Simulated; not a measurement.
# Optical response of a layer of MoSe2 (model structure)

A sheet has no bulk dielectric constant, so the results for MoSe2 (model structure) are given per area. The cell was made here by substitution or stacking, whether or not such a phase is known.

Program: an electronic-structure code. Level of theory: DFT, PBE, plane-wave PAW, default files, scalar-relativistic, independent-particle optical response without local fields. Results are calculated unless marked as measured.

Most raw output is cut from this account.

**1. Starting point**

The cell holds 3 atoms: 1 Mo and 2 Se. Its edges and angles: a = 3.253 Å, b = 5.635 Å, c = 30.467 Å, α = 90.0°, β = 90.0°, γ = 30.0°. All Te replaced by Se in a single layer of Te2Mo. Vacuum lies along c. The height across the vacuum is the one that the program set for its solve, not the one typed.

**2. Relaxation**

The structure was built or cut out here, so it is relaxed before any spectrum is computed.

This step: DFT, PBE, plane-wave PAW, default files, scalar-relativistic, relaxation.

input.yaml reads:

```yaml
crystal:
  lattice:
    - [3.25310772, 0.0, 0.0]
    - [4.87966158, 2.81727393, 0.0]
    - [0.0, 0.0, 19.6051888]
  atoms:
    - { symbol: Mo, position: [0.0, 0.66666667, 0.5] }
    - { symbol: Se, position: [0.0, 0.0, 0.58501683] }
    - { symbol: Se, position: [0.0, 0.0, 0.41498317] }
  periodic: [true, true, false]
kpoints:
  mp_grid: { grid: [16, 16, 1] }
scf:
  occupations: { method: fermi_dirac, width: 0.05 }
hamiltonian:
  xc: pbe
  pseudopotentials: { kind: paw }
output:
  forces: true
  stress: true
relax:
  f_tol: 0.02
  max_steps: 50
  cell: {}
```

The run is started by

```
dft run input.yaml --threads 4 --pin off --max-ram 8192MiB --backend cpu --events-out ev --progress --plain --runs-dir out
```

Elapsed: 32 s, on 4 threads of Intel Xeon Platinum 8259CL at 2.50GHz (Skylake/Cascade Lake), shared host; peak memory 0.78 GiB.

With the open boundary the program solves in a cell lengthened to 30.5 Å along the normal; volumes below are of that cell.

The steps of the relaxation:

```
step  energy less that of the first step (eV)  largest force component (eV/Å)  volume (Å³)
   1                                   0.0000                          0.4371       279.23
   2                                  -0.0402                          0.1937       293.73
   3                                  -0.0445                          0.0328       291.55
   4                                  -0.0446                          0.0153       290.38
   5                                  -0.0447                          0.0001       290.79
  6*                                  -0.0450                          0.0000       290.79
```

Relaxation steps marked * repeat the geometry before them on a plane-wave basis chosen anew for their cell, so energy and pressure can jump there.

Forces are held to the 12 operations that the run works with; a distortion that breaks them can't arise in this run.

```
cell as run  before  after  change
      a (Å)   3.253  3.320  +2.0 %
      b (Å)   5.635  5.750  +2.0 %
```

Final coordinates:

```cif
data_structure
_symmetry_space_group_name_H-M 'P 1'
_symmetry_Int_Tables_number 1
_cell_length_a 3.3198
_cell_length_b 5.7500
_cell_length_c 30.4671
_cell_angle_alpha 90.000
_cell_angle_beta 90.000
_cell_angle_gamma 30.000
_cell_volume 290.79
loop_
_atom_site_label
_atom_site_type_symbol
_atom_site_fract_x
_atom_site_fract_y
_atom_site_fract_z
_atom_site_occupancy
Mo1 Mo 0.00000 0.66667 0.32174 1
Se2 Se 0.00000 0.00000 0.37652 1
Se3 Se 0.00000 0.00000 0.26697 1
```

The relaxation ends with a largest force component of 4.9e-5 eV/Å.

**3. Ground state and bands**

First the ground state: is it a metal or has it a gap?

This step: DFT, PBE, plane-wave PAW, default files, scalar-relativistic, ground state.

The cell differs from the one that the last finished run ended in (c 30.467 → 18.340 Å).

input.yaml reads:

```yaml
crystal:
  lattice:
    - [3.3197577464, 0.0, 0.0]
    - [4.9796366196, 2.8749945428, 0.0]
    - [0.0, 0.0, 18.34]
  atoms:
    - { symbol: Mo, position: [0.0, 0.6666666667, 0.5] }
    - { symbol: Se, position: [0.0, 0.0, 0.5910001356] }
    - { symbol: Se, position: [0.0, 0.0, 0.4089998644] }
kpoints:
  mp_grid: { grid: [16, 16, 1] }
  band_path:
    path:
      - [0.0, 0.0, 0.0]
      - [0.0, -0.5, 0.0]
      - [0.33333333, 0.0, 0.0]
      - [0.0, 0.0, 0.0]
    npoints: 20
scf:
  occupations: { method: fermi_dirac, width: 0.05 }
  n_extra_bands: 7
hamiltonian:
  xc: pbe
  pseudopotentials: { kind: paw }
output:
  forces: true
  stress: true
  populations: true
  write_bands: true
```

It took 11 s on 4 threads; peak memory 0.66 GiB.

Numbers from this step:

```
free energy                  : -15896.2267 eV
Fermi energy                 : 1.416 eV
gap by band count            : 1.532 eV
electrons                    : 46
symmetry operations          : 12
gap on the path              : 1.449 eV
least direct gap on the path : 1.449 eV
```

There is a gap, 1.45 eV on the path, so no carriers' term is needed.

Electronic bands along the path, in eV, zero at the Fermi level; v1 is the highest filled band, c1 the lowest empty one:

```
  point     v4     v3     v2     v1    c1    c2    c3    c4
      Γ  -2.55  -1.88  -1.88  -0.98  2.10  2.10  2.33  2.33
halfway  -2.81  -2.13  -2.06  -1.50  1.10  1.50  1.78  2.88
      M  -3.47  -2.60  -1.42  -1.40  1.14  1.56  2.79  3.27
halfway  -3.67  -3.00  -2.61  -0.98  1.08  1.83  2.33  3.22
      K  -4.11  -3.64  -2.83  -0.73  0.72  1.86  2.31  3.60
halfway  -3.61  -2.44  -1.74  -1.45  0.90  1.45  1.56  3.10
      Γ  -2.55  -1.88  -1.88  -0.98  2.10  2.10  2.33  2.33
```

**4. Spectrum**

With the density converged, the vertical transitions are summed over the zone.

This step: DFT, PBE, plane-wave PAW, default files, scalar-relativistic, independent-particle optical response without local fields.

input.yaml, the sections that differ from step 3:

```yaml
kpoints:
  mp_grid: { grid: [16, 16, 1] }
scf:
  occupations: { method: fixed }
output:
  optics:
    e_range: [0, 15]
    de: 0.05
    sigma: 0.05
    nscf_kmesh: { grid: [30, 30, 1] }
    bands: { spectra_wanted_up_to: 15 }
# crystal, hamiltonian: as in step 3
```

Run time: 58 s. Hardware: 4 threads; peak memory 1.9 GiB.

Read-outs, printed or worked out from the files:

| Item | Value |
| --- | --- |
| static polarisability along x | 8.470 Å |
| onset (0.5 % absorbance, or the direct gap if higher) | 1.449 eV |
| strongest absorbance peak | 2.367 eV |
| peak absorbance | 25.62 % |
| least direct gap on the mesh | 1.449 eV |
| bands summed | 62 |
| spectra valid up to | 21.12 eV |
| program's estimate of the k-sum error in Im epsilon | 0.07 % |
| electrons in the f-sum | 22.01 |

The absorbance of the free sheet, E ∥ x or y has structure finer than the step of the table below, so its rows give means over 0.5 eV, whole bins alone (the curve runs from 0 to 15 eV). Peaks (eV: height): 2.35: 25.2, 3.00: 24.2, 3.90: 23.0, 4.65: 18.2, 5.85: 18.9, 9.75: 18.3, 10.50: 16.3.

Table of absorbance of the free sheet, E ∥ x or y by photon energy; means over each step:

photon energy (eV), absorbance of the free sheet, E ∥ x or y (%) and a bar:
```
      1.0        0.0 
      1.5        2.8 #####
      2.0        6.3 ##########
      2.5       17.9 #############################
      3.0       17.8 #############################
      3.5       15.9 ##########################
      4.0       18.2 ##############################
      4.5       15.4 #########################
      5.0       13.6 ######################
      5.5       15.7 ##########################
      6.0       13.4 ######################
      6.5        7.0 ############
      7.0        7.5 ############
      7.5        4.1 #######
      8.0        7.7 #############
      8.5        6.8 ###########
      9.0        8.7 ##############
      9.5       15.0 #########################
     10.0       15.7 ##########################
     10.5       14.0 #######################
     11.0       13.7 #######################
     11.5       12.0 ####################
     12.0        9.4 ################
     12.5       11.0 ##################
     13.0        7.9 #############
     13.5        7.9 #############
     14.0        8.0 #############
     14.5        7.3 ############
```

The Im polarisability per area, E ∥ x or y has structure finer than the step of the table below, so its rows give means over 0.5 eV, whole bins alone (the curve runs from 0 to 15 eV). Peaks (eV: height): 2.35: 23.5, 3.00: 17.2, 3.90: 12.3, 9.75: 3.64.

Im polarisability per area, E ∥ x or y against photon energy; means over each step:

```
photon energy (eV)  Im polarisability per area, E ∥ x or y (Å)
               1.0                                           0
               1.5                                        2.86
               2.0                                        5.30
               2.5                                        14.7
               3.0                                        11.6
               3.5                                        8.71
               4.0                                        8.98
               4.5                                        6.40
               5.0                                        4.98
               5.5                                        5.35
               6.0                                        4.18
               6.5                                        1.84
               7.0                                        1.84
               7.5                                       0.909
               8.0                                        1.64
               8.5                                        1.35
               9.0                                        1.67
               9.5                                        2.94
              10.0                                        2.96
              10.5                                        2.46
              11.0                                        2.28
              11.5                                        1.88
              12.0                                        1.37
              12.5                                        1.57
              13.0                                        1.05
              13.5                                       0.999
              14.0                                       0.976
              14.5                                       0.853
```

The Re polarisability per area, E ∥ x or y by photon energy:

```
photon energy (eV)  Re polarisability per area, E ∥ x or y (Å)
               0.0                                        8.47
               0.5                                        8.75
               1.0                                        9.87
               1.5                                        13.9
               2.0                                        13.3
               2.5                                       -1.60
               3.0                                        5.49
               3.5                                      -0.931
               4.0                                       -3.22
               4.5                                      -0.842
               5.0                                       -1.76
               5.5                                      -0.882
               6.0                                       -4.14
               6.5                                       -2.11
               7.0                                       -1.56
               7.5                                      -0.904
               8.0                                      -0.645
               8.5                                       0.169
               9.0                                       0.357
               9.5                                      0.0346
              10.0                                       -1.31
              10.5                                       -1.01
              11.0                                       -1.30
              11.5                                       -1.80
              12.0                                       -1.16
              12.5                                       -1.05
              13.0                                       -1.51
              13.5                                       -1.10
              14.0                                       -1.04
              14.5                                       -1.07
              15.0                                       -1.23
```

**5. Static response with local fields**

Perturbation theory gives the static response with local fields and the functional's kernel, and it needs no empty bands.

This step: DFT, PBE, plane-wave PAW, default files, scalar-relativistic, static field response by perturbation theory with local fields.

input.yaml, the sections that differ from step 4:

```yaml
crystal:
  lattice:
    - [3.3197577464, 0.0, 0.0]
    - [4.9796366196, 2.8749945428, 0.0]
    - [0.0, 0.0, 18.34]
  atoms:
    - { symbol: Mo, position: [0.0, 0.6666666667, 0.5] }
    - { symbol: Se, position: [0.0, 0.0, 0.5910001356] }
    - { symbol: Se, position: [0.0, 0.0, 0.4089998644] }
  periodic: [true, true, false]
dielectric: {}
# kpoints, scf, hamiltonian: as in step 4
# output: removed
```

The job ended after 2.4 min (4 threads; peak memory 2.9 GiB; 9.1 min of CPU time).

Read-outs, printed or worked out from the files:

| Quantity | Value |
| --- | --- |
| static polarisability along x | 8.057 Å |

Polarisability per area with local fields (Å):

```
8.06 0.00 0.00
0.00 8.06 0.00
0.00 0.00 0.44
```

Diagonal elements. Born, by row:

```
atom  Z*xx (e)  Z*yy (e)  Z*zz (e)
 Mo1     -1.76     -1.76    -0.101
 Se2      0.88      0.88      0.05
 Se3      0.88      0.88      0.05
```

The principal values of the polarisability per area with local fields are 0.44, 8.06 and 8.06 Å.

**6. What came out**

| Quantity | Value |
| --- | --- |
| gap on the path | 1.45 eV |
| least direct gap on the path | 1.45 eV |
| static polarisability along x | 8.47 Å |
| onset (0.5 % absorbance, or the direct gap if higher) | 1.45 eV |
| strongest absorbance peak | 2.37 eV |
| peak absorbance | 25.6 % |
| static polarisability along x (static response with local fields) | 8.06 Å |

**Reading.** At this level (PBE, independent particles) the MoSe2 sheet has a static in-plane polarisability of 8.47 Å (8.06 Å with local fields) and absorbs 12.0 % of green light at normal incidence. The gap on the path is direct, 1.45 eV. Lines 0.05 eV wide carry a tail of absorption under the direct gap, past the threshold already at 1.40 eV. In the base run the highest peak of the absorbance is 25.6 % of normally incident light, at 2.37 eV (E ∥ x, up to 15 eV). With local fields and the functional's kernel the static response is 8.06 against 8.47 for independent particles (-5 %). In the base spectrum excitons and phonon-assisted transitions are missing, and so are local fields; PBE gaps are as a rule too small, which pulls the onset down and the polarisability up. In the base run ε includes the program's bounded estimate of what the bands above those summed add. In the base run the cell is 18.3 Å high, and the in-plane polarisability is (ε − 1) times that height over 4π; a run in another cell uses its own height. Besides steps told in other documents, this task had 1 step that the program refused or didn't finish; those not told in a step above aren't shown.

[Logs are printed without paths, hosts, clocks, repeated set-up lines and the standing remarks that a program may print on its own settings, such as how far it seeks lower states.]

[Hosts, paths, dates, database ids (printed as entryN), source tags and the programs' standing remarks are cut or masked in the printed files.]
